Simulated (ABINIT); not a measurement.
## BN (P6_3/mmc): a self-consistent loop beyond G0W0, cycle by cycle

Aim: iterate the self-energy on BN (P6_3/mmc) and follow the gap from cycle to cycle.

Method: PBE and many-body steps on it, plane waves, in ABINIT 10.8.3.

The database entry behind the starting cell differs from later determinations by our own check (about 0.3 % short, minor phase), so it need not match the best structure at ambient conditions.

## (1) Starting point

Symmetry: P6_3/mmc, No. 194, hexagonal system. The conventional cell has a = 2.498 Å, b = 2.498 Å, c = 6.636 Å, α = 90.00°, β = 90.00°, γ = 120.00°. Nearest to B lie 3 N at 1.44 Å. N has 3 B at 1.44 Å nearest. Farther neighbours and most contacts between anions are not listed.

The cell and positions come from the Crystallography Open Database and are kept as given unless a step says otherwise.

## (2) Empty states on the mesh, 3×3×2 mesh, 35 bands

This step: ABINIT 10.8.3; DFT, PBE, plane waves, norm-conserving pseudopotentials.

The sums over transitions need many empty states on a uniform mesh; this step solves for them.

run.abi

```
acell 3*1.0 Angstrom
rprim 
  2.498240000029 -0.000000000007 0.000000000000
  -1.249120000009 2.163539304779 0.000000000000
  0.000000000000 0.000000000000 6.635700000000
ntypat 2
znucl 5 7
natom 4
typat 1 1 2 2
xred 
  0.333333333333 0.666666666667 0.250000000000
  0.666666666667 0.333333333333 0.750000000000
  0.333333333333 0.666666666667 0.750000000000
  0.666666666667 0.333333333333 0.250000000000
pp_dirpath "pseudos"
pseudos "B.upf, N.upf"
ecut 36
ngkpt 3 3 2
nshiftk 1
shiftk 0 0 0
kptopt 1
chksymbreak 0
iscf -2
irdden 1
istwfk *1
nband 35
nbdbuf 4
tolwfr 1e-09
nstep 60
prtvol 0
indata_prefix "in"
outdata_prefix "out"
tmpdata_prefix "tmp"
```

Command:

```bash
$ OMP_NUM_THREADS=1 mpirun -n 4 abinit run.abi > log
```

Numbers of over 12 decimals in the logs are rounded to 6 here.

Output:

```text
.Version 10.8.3 of ABINIT. v10.8.2 released Aug 2026.

 Symmetries : space group P6_3/m m c (#194); Bravais hP (primitive hexag.)
[... echo of the input left out ...]
== DATASET  1 ==================================================================
-   mpi_nproc: 4, omp_nthreads: 1 (-1 if OMP is not activated)

--- !DatasetInfo
iteration_state: {dtset: 1, }
dimensions: {natom: 4, nkpt: 6, mband: 35, nsppol: 1, nspinor: 1, nspden: 1, mpw: 2505, }
cutoff_energies: {ecut:  36.0, pawecutdg:  -1.0, }
[...]
0.65534    0.71796    0.92530    1.03603    1.06734    1.15432    1.15432    1.17149
   1.25714    1.25714    1.28913    1.30239    1.30239    1.40495    1.40495    1.44609
   1.44609    1.45924    1.45924
 prteigrs : prtvol=0 or 1, do not print more k-points.

== END DATASET(S) ==============================================================
================================================================================

 -outvars: echo values of variables after computation  --------
            nband          35
             nkpt           6
          spgroup         194
 [... the other variables as echoed above ...]

 Calculation completed.
```

Elapsed: 5 s, on 4 MPI ranks of Arm Neoverse V1, shared host; peak memory 0.24 GiB.

Numbers from this step:

| Property | Result |
| --- | --- |
| gap | 4.687 eV |
| k of the valence top | 0.3333, 0.3333, 0.5 |
| k of the conduction bottom | 0.3333, 0.3333, 0.5 |
| least direct gap | 4.687 eV |
| k points computed | 6 |
| lowest point of the top converged band, above the valence top | 35.26 eV |

On this mesh the gap is 4.687 eV.

The density comes from a self-consistent run that is not shown.

## (3) Screening, 3×3×2 mesh, 31 bands, screening to 106.1 eV

The RPA dielectric matrix is built and inverted for each q.

This step: RPA screening on PBE, plane waves, norm-conserving pseudopotentials.

run.abi: that of step 2 with these lines changed.

```diff
@@ -22,10 +22,11 @@
 chksymbreak 0
-iscf -2
-irdden 1
 istwfk *1
-nband 35
-nbdbuf 4
-tolwfr 1e-09
-nstep 60
-prtvol 0
+occopt 1
+irdwfk 1
+optdriver 3
+nband 31
+ecuteps 3.9
+inclvkb 2
+awtr 1
+symchi 1
 indata_prefix "in"
```

Output:

```text
.Version 10.8.3 of ABINIT. v10.8.2 released Aug 2026.

 Symmetries : space group P6_3/m m c (#194); Bravais hP (primitive hexag.)
[... echo of the input left out ...]
== DATASET  1 ==================================================================
-   mpi_nproc: 4, omp_nthreads: 1 (-1 if OMP is not activated)

--- !DatasetInfo
iteration_state: {dtset: 1, }
dimensions: {natom: 4, nkpt: 6, mband: 31, nsppol: 1, nspinor: 1, nspden: 1, mpw: 2505, }
cutoff_energies: {ecut:  36.0, pawecutdg:  -1.0, }
electrons: {nelect:   1.60000000E+01, charge:   0.00000000E+00, occopt:   1.00000000E+00, tsmear:   1.00000000E-02, }

 SCREENING: Calculation of the susceptibility and dielectric matrices

 Based on a program developped by R.W. Godby, V. Olevano, G. Onida, and L. Reining.
 Incorporated in ABINIT by V. Olevano, G.-M. Rignanese, and M. Torrent.
.Using double precision arithmetic ; gwpc =  8

[... cell and pseudopotentials left out ...]
--------------------------------------------------------------------------------

 ==== K-mesh for the wavefunctions ====
 Number of points in the irreducible wedge :     6
[... list of points left out ...]
 Together with 24 symmetry operations and time-reversal symmetry
 yields    18 points in the full Brillouin Zone.

 ==== Q-mesh for the screening function ====
 Number of points in the irreducible wedge :     6
[... list of points left out ...]
 Together with 24 symmetry operations and time-reversal symmetry
 yields    18 points in the full Brillouin Zone.

 setmesh: FFT mesh size selected  =    18x   18x   48
          total number of points  =        15552

 vcoul_init : cutoff-mode = AUXILIARY_FUNCTION
 q-points for optical limit:   1
     1)      0.000010    0.000020    0.000030

- screening: taking advantage of time-reversal symmetry
- Maximum band index for partially occupied states nbvw = 8
- Remaining bands to be divided among processors   nbcw = 23
- Number of bands treated by each node ~5

 Number of electrons calculated from density =   16.0000; Expected =   16.0000
 average of density, n =  0.066106
 r_s =    1.5342
 omega_plasma =   24.8013 [eV]

 calculating chi0 at frequencies [eV] :
  1    0.000000E+00    0.000000E+00
  2    0.000000E+00    2.480130E+01

--------------------------------------------------------------------------------
  q-point number  1        q = ( 0.000000, 0.000000, 0.000000) [r.l.u.]
--------------------------------------------------------------------------------
[... chi0 elements left out ...]
 For q-point:  0.000010 0.000020 0.000030
  dielectric constant =   4.7684
  dielectric constant without local fields =   5.0649

  Average fulfillment of the sum rule on Im[epsilon] for q-point    1 :     53.32  [%]
[... wings left out ...]
  q-point number  2        q = ( 0.333333, 0.000000, 0.000000) [r.l.u.]
--------------------------------------------------------------------------------
[... chi0 elements left out ...]
  Average fulfillment of the sum rule on Im[epsilon] for q-point    2 :     56.18  [%]

 [... 4 further q-points ...]
```

It took 3.1 s on 4 MPI ranks; peak memory 0.35 GiB.

This step gave:

```
ε∞ with local fields, on this mesh, along the program's q direction : 4.768
the same without local fields                                       : 5.065
plasma frequency                                                    : 24.80 eV
plane waves in the screening matrix                                 : 83
```

Local fields lower ε∞ by 6 %. On a Γ-centred mesh this coarse the value itself is usually too large, while a short band sum pulls it down.

## (4) G0W0

The self-energy is evaluated for the states that the input lists, and the levels follow from it, in one-shot runs by the linearised quasiparticle equation.

This step: G0W0 on PBE, plane waves, norm-conserving pseudopotentials.

run.abi: that of step 3 with these lines changed.

```diff
@@ -25,8 +25,17 @@
 irdwfk 1
-optdriver 3
+optdriver 4
 nband 31
+gwcalctyp 0
+ecutsigx 36
+symsigma 1
+nkptgw 2
+kptgw 
+  0.3333333333 0.3333333333 0.5000000000
+  0.0000000000 0.0000000000 0.0000000000
+bdgw 
+  7 10
+  7 10
 ecuteps 3.9
-inclvkb 2
-awtr 1
-symchi 1
+irdscr 1
+ppmodel 1
 indata_prefix "in"
```

Output:

```text
.Version 10.8.3 of ABINIT. v10.8.2 released Aug 2026.

 Symmetries : space group P6_3/m m c (#194); Bravais hP (primitive hexag.)
[... echo of the input left out ...]
== DATASET  1 ==================================================================
-   mpi_nproc: 4, omp_nthreads: 1 (-1 if OMP is not activated)

--- !DatasetInfo
iteration_state: {dtset: 1, }
dimensions: {natom: 4, nkpt: 6, mband: 31, nsppol: 1, nspinor: 1, nspden: 1, mpw: 2505, }
cutoff_energies: {ecut:  36.0, pawecutdg:  -1.0, }
electrons: {nelect:   1.60000000E+01, charge:   0.00000000E+00, occopt:   1.00000000E+00, tsmear:   1.00000000E-02, }

 SIGMA: Calculation of the GW corrections

 Based on a program developped by R.W. Godby, V. Olevano, G. Onida, and L. Reining.
 Incorporated in ABINIT by V. Olevano, G.-M. Rignanese, and M. Torrent.
.Using double precision arithmetic ; gwpc =  8

[... cell and pseudopotentials left out ...]
--------------------------------------------------------------------------------

 ==== K-mesh for the wavefunctions ====
 Number of points in the irreducible wedge :     6
[... list of points left out ...]
 Together with 24 symmetry operations and time-reversal symmetry
 yields    18 points in the full Brillouin Zone.

 ==== Q-mesh for screening function ====
 Number of points in the irreducible wedge :     6
[... list of points left out ...]
 Together with 24 symmetry operations and time-reversal symmetry
 yields    18 points in the full Brillouin Zone.

 vcoul_init : cutoff-mode = AUXILIARY_FUNCTION
 q-points for optical limit:   1
     1)      0.000010    0.000020    0.000030
 setmesh: FFT mesh size selected  =    24x   24x   72
          total number of points  =        41472

 Number of electrons calculated from density =   16.0000; Expected =   16.0000
 average of density, n =  0.066106
 r_s =    1.5342
 omega_plasma =   24.8013 [eV]

 === KS Band Gaps ===
  >>>> For spin  1
   Minimum direct gap =   4.6865 [eV], located at k-point      :   0.3333  0.3333  0.5000
   Fundamental gap    =   4.6865 [eV], Top of valence bands at :   0.3333  0.3333  0.5000
                                       Bottom of conduction at :   0.3333  0.3333  0.5000
 SIGMA fundamental parameters:
 PLASMON POLE MODEL  1
 number of plane-waves for SigmaX                 2481
 number of plane-waves for SigmaC and W             83
 number of plane-waves for wavefunctions          2481
 number of bands                                    31
 number of independent spin polarizations            1
 number of spinorial components                      1
 number of k-points in IBZ                           6
 number of q-points in IBZ                           6
 number of symmetry operations                      24
 number of k-points in BZ                           18
 number of q-points in BZ                           18
 number of frequencies for dSigma/dE                 9
 frequency step for dSigma/dE [eV]                0.25
 number of omega for Sigma on real axis              0
 max omega for Sigma on real axis  [eV]           0.00
 zcut for avoiding poles [eV]                     0.10

 EPSILON^-1 parameters (SCR file):
 dimension of the eps^-1 matrix on file             83
 dimension of the eps^-1 matrix used                83
 number of plane-waves for wavefunctions          2481
 number of bands                                    31
 number of q-points in IBZ                           6
 number of frequencies                               2
 number of real frequencies                          1
 number of imag frequencies                          1

 matrix elements of self-energy operator (all in [eV])

 Perturbative Calculation

--- !SelfEnergy_ee
iteration_state: {dtset: 1, }
kpoint     : [   0.333,    0.333,    0.500, ]
spin       : 1
KS_gap     :    4.686
QP_gap     :    6.273
Delta_QP_KS:    1.587
data: !SigmaeeData |
     Band     E0 <VxcDFT>   SigX SigC(E0)      Z dSigC/dE  Sig(E)    E-E0       E
        7   2.846 -16.653 -19.445   3.021   0.819  -0.221 -16.466   0.188   3.034
        8   2.846 -16.653 -19.445   3.021   0.819  -0.221 -16.466   0.188   3.034
        9   7.533 -10.898  -5.334  -3.464   0.845  -0.183  -9.123   1.775   9.307
       10   7.533 -10.898  -5.334  -3.464   0.845  -0.183  -9.123   1.775   9.307

--- !SelfEnergy_ee
iteration_state: {dtset: 1, }
kpoint     : [   0.000,    0.000,    0.000, ]
spin       : 1
KS_gap     :    6.597
QP_gap     :    7.423
Delta_QP_KS:    0.826
data: !SigmaeeData |
     Band     E0 <VxcDFT>   SigX SigC(E0)      Z dSigC/dE  Sig(E)    E-E0       E
        7   1.549 -18.475 -22.332   3.868   0.823  -0.215 -18.466   0.009   1.558
        8   1.549 -18.475 -22.332   3.868   0.823  -0.215 -18.466   0.009   1.558
        9   8.146  -8.633  -4.490  -3.179   0.866  -0.155  -7.798   0.835   8.980
       10  13.178 -13.714  -7.123  -3.820   0.819  -0.222 -11.445   2.269  15.447

== END DATASET(S) ==============================================================
================================================================================

 -outvars: echo values of variables after computation  --------
           etotal      0.0000000000E+00
            nband          31
             nkpt           6
          spgroup         194
 [... the other variables as echoed above ...]

 Calculation completed.
```

The job ended after 2.7 s (4 MPI ranks; peak memory 0.1 GiB; 10 s of CPU time).

This step gave:

```yaml
g0w0_gap_on_the_points_computed: 5.946 eV
starting_gap_on_the_mesh: 4.687 eV
k_of_the_valence_top: 0.3333, 0.3333, 0.5
k_of_the_conduction_bottom: 0, 0, 0
z_at_the_valence_top: 0.819
z_at_the_conduction_bottom: 0.866
least_direct_g0w0_gap_on_the_computed_points: 6.273 eV
```

The gap on the mesh goes from 4.69 eV to 5.95 eV, a correction of +1.26 eV.

## (5) evGW0, cycle 1

This step: evGW0 on PBE, plane waves, norm-conserving pseudopotentials.

run.abi: that of step 4 with these lines changed.

```diff
@@ -27,12 +27,20 @@
 nband 31
-gwcalctyp 0
+gwcalctyp 10
 ecutsigx 36
 symsigma 1
-nkptgw 2
+nkptgw 6
 kptgw 
+  0.0000000000 0.0000000000 0.0000000000
+  0.3333333333 0.0000000000 0.0000000000
+  0.3333333333 0.3333333333 0.0000000000
+  0.0000000000 0.0000000000 0.5000000000
+  0.3333333333 0.0000000000 0.5000000000
   0.3333333333 0.3333333333 0.5000000000
-  0.0000000000 0.0000000000 0.0000000000
 bdgw 
-  7 10
-  7 10
+  1 14
+  1 14
+  1 14
+  1 14
+  1 14
+  1 14
 ecuteps 3.9
```

Output:

```text
.Version 10.8.3 of ABINIT. v10.8.2 released Aug 2026.

 Symmetries : space group P6_3/m m c (#194); Bravais hP (primitive hexag.)
[... echo of the input left out ...]
== DATASET  1 ==================================================================
-   mpi_nproc: 4, omp_nthreads: 1 (-1 if OMP is not activated)

--- !DatasetInfo
iteration_state: {dtset: 1, }
dimensions: {natom: 4, nkpt: 6, mband: 31, nsppol: 1, nspinor: 1, nspden: 1, mpw: 2505, }
cutoff_energies: {ecut:  36.0, pawecutdg:  -1.0, }
electrons: {nelect:   1.60000000E+01, charge:   0.00000000E+00, occopt:   1.00000000E+00, tsmear:   1.00000000E-02, }

 SIGMA: Calculation of the GW corrections

 Based on a program developped by R.W. Godby, V. Olevano, G. Onida, and L. Reining.
 Incorporated in ABINIT by V. Olevano, G.-M. Rignanese, and M. Torrent.
.Using double precision arithmetic ; gwpc =  8

[... cell and pseudopotentials left out ...]
--------------------------------------------------------------------------------

 ==== K-mesh for the wavefunctions ====
 Number of points in the irreducible wedge :     6
[... list of points left out ...]
 Together with 24 symmetry operations and time-reversal symmetry
 yields    18 points in the full Brillouin Zone.

 ==== Q-mesh for screening function ====
 Number of points in the irreducible wedge :     6
[... list of points left out ...]
 Together with 24 symmetry operations and time-reversal symmetry
 yields    18 points in the full Brillouin Zone.

 vcoul_init : cutoff-mode = AUXILIARY_FUNCTION
 q-points for optical limit:   1
     1)      0.000010    0.000020    0.000030
 setmesh: FFT mesh size selected  =    24x   24x   72
          total number of points  =        41472

 Number of electrons calculated from density =   16.0000; Expected =   16.0000
[...]
data: !SigmaeeData |
     Band     E_DFT   <VxcDFT>   E(N-1)  <Hhartree>   SigX  SigC[E(N-1)]    Z     dSigC/dE  Sig[E(N)]  DeltaE  E(N)_pert E(N)_diago
[...]
--- !SelfEnergy_ee
iteration_state: {dtset: 1, }
kpoint     : [   0.333,    0.333,    0.500, ]
spin       : 1
KS_gap     :    4.686
QP_gap     :    6.273
Delta_QP_KS:    1.587
data: !SigmaeeData |
     Band     E_DFT   <VxcDFT>   E(N-1)  <Hhartree>   SigX  SigC[E(N-1)]    Z     dSigC/dE  Sig[E(N)]  DeltaE  E(N)_pert E(N)_diago
[...]
13    16.822   -13.021    16.822    29.842    -5.943    -4.279     0.813    -0.230   -10.744     2.276    19.098    19.621
       14    16.822   -13.021    16.822    29.842    -5.943    -4.279     0.813    -0.230   -10.744     2.276    19.098    19.621

 New Fermi energy :        2.238957E-01 Ha ,    6.092512E+00 eV
 New Exchange energy :    -6.482789E+00 Ha ,   -1.764057E+02 eV

 === QP Band Gaps ===
  >>>> For spin  1
   Minimum direct gap =   6.5570 [eV], located at k-point      :   0.3333  0.3333  0.5000
   Fundamental gap    =   6.0340 [eV], Top of valence bands at :   0.3333  0.3333  0.5000
                                       Bottom of conduction at :   0.0000  0.0000  0.0000

 writing QP data on file : out_QPS

 Convergence of QP corrections
 >>>>> For spin  1 <<<<<
.  kptgw no:  1; Maximum DeltaE = (   3.104   0.000) for band index: 13
.  kptgw no:  2; Maximum DeltaE = (   2.380  -0.000) for band index: 10
.  kptgw no:  3; Maximum DeltaE = (   1.954  -0.000) for band index: 13
.  kptgw no:  4; Maximum DeltaE = (   3.085  -0.000) for band index: 11
.  kptgw no:  5; Maximum DeltaE = (   2.118   0.000) for band index: 12
.  kptgw no:  6; Maximum DeltaE = (   2.276  -0.001) for band index: 14

== END DATASET(S) ==============================================================
================================================================================

 -outvars: echo values of variables after computation  --------
           etotal      0.0000000000E+00
            nband          31
             nkpt           6
          spgroup         194
 [... the other variables as echoed above ...]

 Calculation completed.
```

Wall time 6.9 s (4 MPI ranks); peak memory 0.56 GiB; 27 s of CPU time.

Numbers from this step:

| Quantity | Value |
| --- | --- |
| quasiparticle gap on the mesh | 6.034 eV |
| gap of the density functional on the mesh | 4.687 eV |
| k of the valence top | 0.3333, 0.3333, 0.5 |
| k of the conduction bottom | 0, 0, 0 |
| Z at the valence top | 0.819 |
| Z at the conduction bottom | 0.866 |
| least direct quasiparticle gap on the computed points | 6.556 eV |

Against G0W0 in ABINIT (3×3×2 mesh, 31 bands, screening to 106.1 eV, Godby-Needs plasmon pole), the gap moves by +0.088 eV. This first cycle still uses the starting levels; it takes the full correction, at all points of the mesh, and its linearised value is 5.946 eV.

## (6) evGW0, cycle 2

The corrected levels of the last cycle go back in.

run.abi: that of step 5 with these lines changed.

```diff
@@ -48,2 +48,3 @@
 ppmodel 1
+irdqps 1
 indata_prefix "in"
```

Output:

```text
.Version 10.8.3 of ABINIT. v10.8.2 released Aug 2026.

 Symmetries : space group P6_3/m m c (#194); Bravais hP (primitive hexag.)
[... echo of the input left out ...]
== DATASET  1 ==================================================================
-   mpi_nproc: 4, omp_nthreads: 1 (-1 if OMP is not activated)

--- !DatasetInfo
iteration_state: {dtset: 1, }
dimensions: {natom: 4, nkpt: 6, mband: 31, nsppol: 1, nspinor: 1, nspden: 1, mpw: 2505, }
cutoff_energies: {ecut:  36.0, pawecutdg:  -1.0, }
[...]
.  kptgw no:  4; Maximum DeltaE = (  -0.246   0.000) for band index: 13
.  kptgw no:  5; Maximum DeltaE = (   0.153  -0.040) for band index:  2
.  kptgw no:  6; Maximum DeltaE = (   0.229  -0.009) for band index:  1

== END DATASET(S) ==============================================================
================================================================================

 -outvars: echo values of variables after computation  --------
           etotal      0.0000000000E+00
            nband          31
             nkpt           6
          spgroup         194
 [... the other variables as echoed above ...]

 Calculation completed.
```

The job ended after 7 s (4 MPI ranks; peak memory 0.56 GiB).

Numbers from this step:

| Item | Value |
| --- | --- |
| quasiparticle gap on the mesh | 6.058 eV |
| gap of the density functional on the mesh | 4.687 eV |
| k of the valence top | 0.3333, 0.3333, 0.5 |
| k of the conduction bottom | 0, 0, 0 |
| least direct quasiparticle gap on the computed points | 6.475 eV |

Against the cycle before, the gap moves by +0.024 eV.

(Continued in part 2 of 3.)

[Paths, hosts, dates, memory and timing lines, banners, echoed tables and standing remarks are left out of the program output.]

[Logs are printed without paths, hosts, clocks, repeated set-up lines and the standing remarks that a program may print on its own settings, such as how far it seeks lower states.]

[Runs of the session that timed out or met a known fault of the program may be left out.]

[Hosts, paths, dates, database ids (printed as entryN), source tags and the programs' standing remarks are cut or masked in the printed files.]

[G0W0 gaps are taken among the corrected bands and points alone; a level outside them can change the order at an edge.]

[Where the unnamed code stands beside ABINIT at settings called matched, ABINIT's density can come from a denser mesh and the files from another edition; pairs whose starting gaps differed by over 0.03 eV were left out, so agreement reads better than it is.]
